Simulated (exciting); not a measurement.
## Ag3SI: the S L₂,₃ edge from the Bethe–Salpeter equation

Wanted: the near-edge spectrum and the bound core excitons at the S L₂,₃ edge of Ag3SI.

Method: X-ray absorption, core-level Bethe-Salpeter equation, exchange and statically screened direct term, Tamm-Dancoff, all-electron LAPW+lo LDA, in exciting sodium.

## 1. Starting point

The structure is trigonal, space group R3 (No. 146). Conventional cell: a = 6.883 Å, b = 6.883 Å, c = 8.430 Å, α = 90.00°, β = 90.00°, γ = 120.00°. Nearest to I lie 6 Ag at 3.02 to 3.16 Å. Nearest to Ag lie 2 S at 2.52 to 2.54 Å and 4 Ag at 3.01 to 3.11 Å and 2 I at 3.02 to 3.16 Å. S has 6 Ag at 2.52 to 2.54 Å nearest. Farther neighbours and most contacts between anions are not listed.

As a file:

```xyz
5
Lattice="3.4417 1.9871 2.8101 -3.4417 1.9871 2.8101 0.0000 -3.9741 2.8101" Properties=species:S:1:pos:R:3 pbc="T T T"
I     0.0000    0.0000    4.2152
Ag    3.0012   -0.3040    4.0382
Ag   -1.7639   -2.4471    4.0382
Ag   -1.2373    2.7511    4.0382
S     0.0000    0.0000    0.2689
```

Differences between curves are given as r.m.s. difference over r.m.s. height.

## 2. Ground state

The species files are the program's own, with muffin-tin radii set in the input.

File input.xml:

```
<input>
  <title>Ag3SI</title>
  <structure speciespath="." autormt="false" epslat="1.0e-5">
    <crystal>
      <basevect>6.5038452570 3.7549968099 5.3103674153</basevect>
      <basevect>-6.5038452570 3.7549968099 5.3103674153</basevect>
      <basevect>0.0000000000 -7.5099936199 5.3103674153</basevect>
    </crystal>
    <species speciesfile="I.xml" rmt="2.300">
      <atom coord="0.5000000000 0.5000000000 0.5000000000"/>
    </species>
    <species speciesfile="Ag.xml" rmt="2.300">
      <atom coord="0.8895000000 0.0175000000 0.5300000000"/>
      <atom coord="0.0175000000 0.5300000000 0.8895000000"/>
      <atom coord="0.5300000000 0.8895000000 0.0175000000"/>
    </species>
    <species speciesfile="S.xml" rmt="2.300">
      <atom coord="0.0319000000 0.0319000000 0.0319000000"/>
    </species>
  </structure>
  <groundstate do="fromscratch" xctype="LDA_PW" ngridk="3 3 3" rgkmax="7" gmaxvr="14" nempty="8" swidth="0.001" maxscl="100" epsengy="1e-5"/>
</input>
```

Launch:

```
$ OMP_NUM_THREADS=1 mpirun -n 4 exciting
```

Numbers of over 12 decimals in the logs are rounded to 6 here.

The program printed:

```text
EXCITING SODIUM started
********************************************************************************
* Ground-state run starting from atomic densities                              *
********************************************************************************
+ Starting initialization                                                      +
[... lattice and species ...]
 Spin treatment                             :    spin-unpolarised
 Number of Bravais lattice symmetries       :      48
[...]
valence-band maximum at    6      0.3333  0.6667  0.0000
     conduction-band minimum at    1      0.0000  0.0000  0.0000
+ Self-consistent loop stopped                                                 +
 STATE.OUT is written
********************************************************************************
* Groundstate module stopped                                                   *
********************************************************************************
 Total time spent (seconds)                 :        53.45
| EXCITING SODIUM stopped                                                      =
[key lines of the parts left out:]
Total energy                               :    -23448.57608663
Fermi energy                               :         0.16115427
```

It took 56 s on 4 MPI ranks of Arm Neoverse V1, shared host.

The mesh shows a gap of 0.51 eV. Core levels (Dirac, from the valence top):

```tsv
atom	level	energy (eV)
S	1s1/2	-2390.7
S	2s1/2	-204.5
S	2p1/2	-151.0
S	2p3/2	-149.8
```

## 3. A richer basis for the empty states

Each species file gets more local orbitals, built from u and its energy derivative at 0.15 Ha and u at 0.9 Ha.

input.xml is that of step 2.

File SPECIES.xml, added lines:

```
<lo l="L">  <!-- L = 0, 1, 2 -->
  <wf matchingOrder="0" trialEnergy="0.1500" searchE="false"/>
  <wf matchingOrder="1" trialEnergy="0.1500" searchE="false"/>
  <wf matchingOrder="0" trialEnergy="0.9000" searchE="false"/>
</lo>
```

Launch:

```
$ OMP_NUM_THREADS=1 mpirun -n 4 exciting
```

The program printed:

```text
EXCITING SODIUM started
********************************************************************************
* Ground-state run starting from atomic densities                              *
********************************************************************************
+ Starting initialization                                                      +
[... lattice and species ...]
 Spin treatment                             :    spin-unpolarised
 Number of Bravais lattice symmetries       :      48
[...]
valence-band maximum at    5      0.6667  0.3333  0.0000
     conduction-band minimum at    1      0.0000  0.0000  0.0000
+ Self-consistent loop stopped                                                 +
 STATE.OUT is written
********************************************************************************
* Groundstate module stopped                                                   *
********************************************************************************
 Total time spent (seconds)                 :        48.49
| EXCITING SODIUM stopped                                                      =
[key lines of the parts left out:]
Total energy                               :    -23448.57747886
Fermi energy                               :         0.16161540
```

Run time: 50 s. Hardware: 4 MPI ranks.

Against the first ground state the total energy moves by -8 meV an atom and the gap by 0.00 eV.

## 4. Screening, kernels and BSE for S atom 5

The absorber has 6 Ag at 2.52 Å (6-fold, site symmetry 3).

Changes to input.xml since step 3:

```diff
@@ -20,3 +20,19 @@
   </structure>
-  <groundstate do="fromscratch" xctype="LDA_PW" ngridk="3 3 3" rgkmax="7" gmaxvr="14" nempty="8" swidth="0.001" maxscl="100" epsengy="1e-5"/>
+  <groundstate do="skip" xctype="LDA_PW" ngridk="3 3 3" rgkmax="7" gmaxvr="14" nempty="8" swidth="0.001" maxscl="100" epsengy="1e-5"/>
+  <xs xstype="BSE" ngridk="2 2 2" ngridq="2 2 2" vkloff="0.097 0.273 0.493" rgkmax="7" nempty="43" gqmax="3" lmaxapwwf="5" lmaxemat="3" broad="0.01654" tevout="true">
+    <energywindow intv="5.079 6.742" points="452"/>
+    <screening screentype="full" nempty="71"/>
+    <BSE xas="true" xasspecies="3" xasatom="1" xasedge="L23" bsetype="singlet" nstlxas="1 39"/>
+    <qpointset>
+      <qpoint>0 0 0</qpoint>
+    </qpointset>
+    <plan>
+      <doonly task="xsgeneigvec"/>
+      <doonly task="writepmatxs"/>
+      <doonly task="scrgeneigvec"/>
+      <doonly task="scrwritepmat"/>
+      <doonly task="screen"/>
+      <doonly task="scrcoulint"/>
+    </plan>
+  </xs>
 </input>
```

File input.xml for the exchange start (cutoff and plan only):

```
  gqmax="2.5"
  <plan>
    <doonly task="exccoulint"/>
  </plan>
```

File input.xml for the last start (plan only):

```
  <plan>
    <doonly task="bse"/>
  </plan>
```

Launch:

```
$ OMP_NUM_THREADS=1 mpirun -n 4 exciting
$ OMP_NUM_THREADS=1 mpirun -n 4 exciting
$ OMP_NUM_THREADS=4 exciting
```

The program printed:

```text
| EXCITING SODIUM started for task xsgeneigvec ( 301)                          =
One-shot GS runs for BSE calculations
One-shot GS runs for k+qmt/2 grids
Info(xsgeneigvec): Generating eigenvectors for Q-point      1
Info(xsgeneigvec): Generation of eigenvectors finished
| EXCITING SODIUM started for task writepmatxs ( 320)                          =
Info(writepmatxs): Momentum matrix elements finished
| EXCITING SODIUM started for task scrgeneigvec ( 401)                         =
One-shot GS runs for BSE calculations
One-shot GS runs for k+qmt/2 grids
[...]
Info(setup_bse_block): Setting up RR part of hamiltonian
Info(setup_bse_block): Singlet spin state
Info(bse): Diagonalizing RR Hamiltonian (TDA)
Info(bse): Invoking Lapack routine ZHEEVR
      1872 eigen solutions found in the interval:
         i1=       1 i2=    1872
Info(bse): Writing excition energies and oscillator strengths to text file.
Info(makespectrum_dist): Making spectrum using formula for coupling with time reversed AR basis.
Info(makespectrum_dist): Using formalism for vanishing momentum transfer.
Info(writederived): Writing quantities derived from the macroscopic dielectric function.
Info(bselauncher): Spectrum finished for iqmt=  1
Info(bselauncher): All done for BSE type singlet
```

It took 5.9 min on 4 MPI ranks.

Wall time by task: xsgeneigvec 6.1 s, writepmatxs 4.8 s, scrgeneigvec 3.3 s, scrwritepmat 4.2 s, screen 26 s, scrcoulint 23 s, exccoulint 4.6 min, bse 4.6 s.

The S L₂,₃ spectrum of S atom 5 (energy from the Kohn–Sham onset, core level to the lowest empty state found on the meshes used, 150.21 eV; the ground-state mesh sets it, and the shifted mesh has its lowest transition 1.42 eV above it; Im ε scaled to the maximum of the singlet run; cut below the end of the band set):

```tsv
E (eV)	isotropic	ε ⊥ c	ε ∥ c
-2.0	0.02	0.02	0.02
-1.5	0.02	0.02	0.02
-1.0	0.03	0.03	0.03
-0.5	0.05	0.05	0.05
0.0	0.10	0.10	0.10
0.5	0.21	0.21	0.20
1.0	0.18	0.18	0.17
1.5	0.21	0.21	0.21
2.0	0.24	0.24	0.24
2.5	0.22	0.20	0.24
3.0	0.21	0.20	0.23
3.5	0.22	0.21	0.24
4.0	0.23	0.22	0.24
4.5	0.24	0.24	0.25
5.0	0.25	0.25	0.25
5.5	0.26	0.26	0.25
6.0	0.27	0.28	0.26
6.5	0.34	0.35	0.32
7.0	0.45	0.46	0.42
7.5	0.54	0.55	0.51
8.0	0.64	0.64	0.65
8.5	0.68	0.66	0.72
9.0	0.70	0.68	0.74
9.5	0.71	0.70	0.72
10.0	0.86	0.83	0.90
10.5	0.80	0.79	0.82
11.0	0.81	0.80	0.83
11.5	0.97	0.98	0.96
12.0	0.93	0.95	0.89
12.5	0.79	0.81	0.75
13.0	0.79	0.82	0.72
13.5	0.74	0.77	0.68
14.0	0.69	0.71	0.64
14.5	0.76	0.76	0.77
15.0	0.77	0.76	0.79
15.5	0.76	0.74	0.80
16.0	0.88	0.84	0.95
16.5	0.81	0.79	0.86
17.0	0.79	0.79	0.78
17.5	0.75	0.76	0.74
18.0	0.63	0.63	0.63
18.5	0.63	0.64	0.61
19.0	0.54	0.56	0.51
19.5	0.53	0.55	0.50
20.0	0.57	0.58	0.54
```

Maxima (height): 1.8 eV (0.24), 10.1 eV (0.86), 11.7 eV (1.00), 14.7 eV (0.80), 16.0 eV (0.88), 17.2 eV (0.80) and 19.9 eV (0.57); 1 lower ones aren't listed.

The Hamiltonian has 1872 rows. The lowest groups of eigenvalues and the brightest ones, on the scale above (the program counts from the shifted mesh's onset, 1.42 eV higher). Core spinors bring spin-forbidden partners, so dark means forbidden by spin or by symmetry, and the shifted mesh splits states that symmetry would keep together:

```tsv
energy (eV)	states within 10 meV	relative strength
0.538	1	0.048
0.548	3	1.00
0.937	2	0.025
0.952	2	0.029
1.246	3	0.069
1.256	1	0.024
10.092	4	0.62
11.834	4	0.54
14.652	4	0.53
15.697	6	0.53
16.002	6	0.64
17.275	4	0.54
```

## 5. Independent particles

Changes to input.xml since step 4:

```diff
@@ -24,3 +24,3 @@
     <screening screentype="full" nempty="71"/>
-    <BSE xas="true" xasspecies="3" xasatom="1" xasedge="L23" bsetype="singlet" nstlxas="1 39"/>
+    <BSE xas="true" xasspecies="3" xasatom="1" xasedge="L23" bsetype="IP" nstlxas="1 39"/>
     <qpointset>
@@ -29,8 +29,3 @@
     <plan>
-      <doonly task="xsgeneigvec"/>
-      <doonly task="writepmatxs"/>
-      <doonly task="scrgeneigvec"/>
-      <doonly task="scrwritepmat"/>
-      <doonly task="screen"/>
-      <doonly task="scrcoulint"/>
+      <doonly task="bse"/>
     </plan>
```

Launch:

```
$ OMP_NUM_THREADS=4 exciting
```

The program printed:

```text
| EXCITING SODIUM started for task bse ( 445)                                  =
Info(bselauncher): Init time:    1.031430
Info(bselauncher): Setting up and diagonalizing BSE Hamiltonian.
Info(bselauncher): Using momentum transfer vectors from list :   1 to  1
Info(bselauncher): Distributing qmt-points over   1 processes.
Info(bselauncher): BSE type: IP
Info(bselauncher): Momentum transfer list index: iqmt=  1
Info(bselauncher): Momentum transfer: vqmtl=   0.000   0.000   0.000
Info(bse): Inspecting occupations...
Info(setranges_modxs): Number of non-reduced k-points:        8
[...]
highest unoccupied state:  79
  Opening gap with a scissor of:      0.000/H      0.000/eV
Info(select_transitions): Number of participating transitions:    1872
Info(bse): Selecting transitions...
Info(bse):bsegap (eV):   151.631418
Info(bse): IP requested, nothing much to do
Info(bse): Writing excition energies and oscillator strengths to text file.
Info(makespectrum_dist): Making spectrum using formula for coupling with time reversed AR basis.
Info(makespectrum_dist): Using formalism for vanishing momentum transfer.
Info(writederived): Writing quantities derived from the macroscopic dielectric function.
Info(bselauncher): Spectrum finished for iqmt=  1
Info(bselauncher): All done for BSE type IP
```

The job ended after 3 s (4 threads).

Maxima (height): 12.4 eV (0.86), 15.3 eV (0.79), 16.6 eV (0.90), 17.8 eV (0.87) and 19.1 eV (0.77); 3 lower ones aren't listed. Against the singlet run the r.m.s. difference is 25 %. Moving the earlier curve by +1.9 eV leaves 12 %. The highest maximum lies at 16.6 eV (0.90), against 11.7 eV (1.00).

## 6. Exchange alone

Changes to input.xml since step 5:

```diff
@@ -24,3 +24,3 @@
     <screening screentype="full" nempty="71"/>
-    <BSE xas="true" xasspecies="3" xasatom="1" xasedge="L23" bsetype="IP" nstlxas="1 39"/>
+    <BSE xas="true" xasspecies="3" xasatom="1" xasedge="L23" bsetype="RPA" nstlxas="1 39"/>
     <qpointset>
```

Launch:

```
$ OMP_NUM_THREADS=4 exciting
```

The program printed:

```text
| EXCITING SODIUM started for task bse ( 445)                                  =
Info(bselauncher): Init time:    1.025711
Info(bselauncher): Setting up and diagonalizing BSE Hamiltonian.
Info(bselauncher): Using momentum transfer vectors from list :   1 to  1
Info(bselauncher): Distributing qmt-points over   1 processes.
Info(bselauncher): BSE type: RPA
Info(bselauncher): Momentum transfer list index: iqmt=  1
Info(bselauncher): Momentum transfer: vqmtl=   0.000   0.000   0.000
Info(bse): Inspecting occupations...
Info(setranges_modxs): Number of non-reduced k-points:        8
[...]
Info(setup_bse_block): Setting up RR part of hamiltonian
Info(setup_bse_block): Using RPA approximation
Info(bse): Diagonalizing RR Hamiltonian (TDA)
Info(bse): Invoking Lapack routine ZHEEVR
      1872 eigen solutions found in the interval:
         i1=       1 i2=    1872
Info(bse): Writing excition energies and oscillator strengths to text file.
Info(makespectrum_dist): Making spectrum using formula for coupling with time reversed AR basis.
Info(makespectrum_dist): Using formalism for vanishing momentum transfer.
Info(writederived): Writing quantities derived from the macroscopic dielectric function.
Info(bselauncher): Spectrum finished for iqmt=  1
Info(bselauncher): All done for BSE type RPA
```

Wall time 6 s (4 threads).

Maxima (height): 12.4 eV (0.82), 15.4 eV (0.77), 16.7 eV (0.89), 17.9 eV (0.88) and 19.1 eV (0.80); 3 lower ones aren't listed. Against the independent-particle run the r.m.s. difference is 4 %.

## 7. Direct term alone

Changes to input.xml since step 6:

```diff
@@ -24,3 +24,3 @@
     <screening screentype="full" nempty="71"/>
-    <BSE xas="true" xasspecies="3" xasatom="1" xasedge="L23" bsetype="RPA" nstlxas="1 39"/>
+    <BSE xas="true" xasspecies="3" xasatom="1" xasedge="L23" bsetype="triplet" nstlxas="1 39"/>
     <qpointset>
```

Launch:

```
$ OMP_NUM_THREADS=4 exciting
```

The program printed:

```text
| EXCITING SODIUM started for task bse ( 445)                                  =
Info(bselauncher): Init time:    1.025131
Info(bselauncher): Setting up and diagonalizing BSE Hamiltonian.
Info(bselauncher): Using momentum transfer vectors from list :   1 to  1
Info(bselauncher): Distributing qmt-points over   1 processes.
Info(bselauncher): BSE type: triplet
Info(bselauncher): Momentum transfer list index: iqmt=  1
Info(bselauncher): Momentum transfer: vqmtl=   0.000   0.000   0.000
Info(bse): Inspecting occupations...
[...]
Info(setup_bse_block): Setting up RR part of hamiltonian
Info(setup_bse_block): Triplet spin state
Info(bse): Diagonalizing RR Hamiltonian (TDA)
Info(bse): Invoking Lapack routine ZHEEVR
      1872 eigen solutions found in the interval:
         i1=       1 i2=    1872
Info(bse): Writing excition energies and oscillator strengths to text file.
Info(makespectrum_dist): Making spectrum using formula for coupling with time reversed AR basis.
Info(makespectrum_dist): Using formalism for vanishing momentum transfer.
Info(writederived): Writing quantities derived from the macroscopic dielectric function.
Info(bselauncher): Spectrum finished for iqmt=  1
Info(bselauncher): All done for BSE type triplet
```

It took 6 s on 4 threads.

Maxima (height): 10.0 eV (0.91), 11.6 eV (1.02), 14.7 eV (0.79), 16.0 eV (0.86) and 17.1 eV (0.76); 4 lower ones aren't listed. Against the singlet run the r.m.s. difference is 5 %.

## 8. Broadening

Changed against the first singlet run: half width (eV) from 0.45 to 0.11.

Changes to input.xml since step 7:

```diff
@@ -21,6 +21,6 @@
   <groundstate do="skip" xctype="LDA_PW" ngridk="3 3 3" rgkmax="7" gmaxvr="14" nempty="8" swidth="0.001" maxscl="100" epsengy="1e-5"/>
-  <xs xstype="BSE" ngridk="2 2 2" ngridq="2 2 2" vkloff="0.097 0.273 0.493" rgkmax="7" nempty="43" gqmax="3" lmaxapwwf="5" lmaxemat="3" broad="0.01654" tevout="true">
-    <energywindow intv="5.079 6.742" points="452"/>
+  <xs xstype="BSE" ngridk="2 2 2" ngridq="2 2 2" vkloff="0.097 0.273 0.493" rgkmax="7" nempty="43" gqmax="3" lmaxapwwf="5" lmaxemat="3" broad="0.00404" tevout="true">
+    <energywindow intv="5.079 6.742" points="1234"/>
     <screening screentype="full" nempty="71"/>
-    <BSE xas="true" xasspecies="3" xasatom="1" xasedge="L23" bsetype="triplet" nstlxas="1 39"/>
+    <BSE xas="true" xasspecies="3" xasatom="1" xasedge="L23" bsetype="singlet" nstlxas="1 39"/>
     <qpointset>
```

Launch:

```
$ OMP_NUM_THREADS=4 exciting
```

The program printed:

```text
| EXCITING SODIUM started for task bse ( 445)                                  =
Info(bselauncher): Init time:    1.026706
Info(bselauncher): Setting up and diagonalizing BSE Hamiltonian.
Info(bselauncher): Using momentum transfer vectors from list :   1 to  1
Info(bselauncher): Distributing qmt-points over   1 processes.
Info(bselauncher): BSE type: singlet
Info(bselauncher): Momentum transfer list index: iqmt=  1
Info(bselauncher): Momentum transfer: vqmtl=   0.000   0.000   0.000
Info(bse): Inspecting occupations...
[...]
Info(setup_bse_block): Setting up RR part of hamiltonian
Info(setup_bse_block): Singlet spin state
Info(bse): Diagonalizing RR Hamiltonian (TDA)
Info(bse): Invoking Lapack routine ZHEEVR
      1872 eigen solutions found in the interval:
         i1=       1 i2=    1872
Info(bse): Writing excition energies and oscillator strengths to text file.
Info(makespectrum_dist): Making spectrum using formula for coupling with time reversed AR basis.
Info(makespectrum_dist): Using formalism for vanishing momentum transfer.
Info(writederived): Writing quantities derived from the macroscopic dielectric function.
Info(bselauncher): Spectrum finished for iqmt=  1
Info(bselauncher): All done for BSE type singlet
```

Wall time 6 s (4 threads).

[end of part 1 of 2]

[Banner, clock and machine lines of the logs are left out without a mark of their own.]

[Logs are printed without paths, hosts, clocks, repeated set-up lines and the standing remarks that a program may print on its own settings, such as how far it seeks lower states.]

[Hosts, paths, dates, database ids (printed as entryN), source tags and the programs' standing remarks are cut or masked in the printed files.]
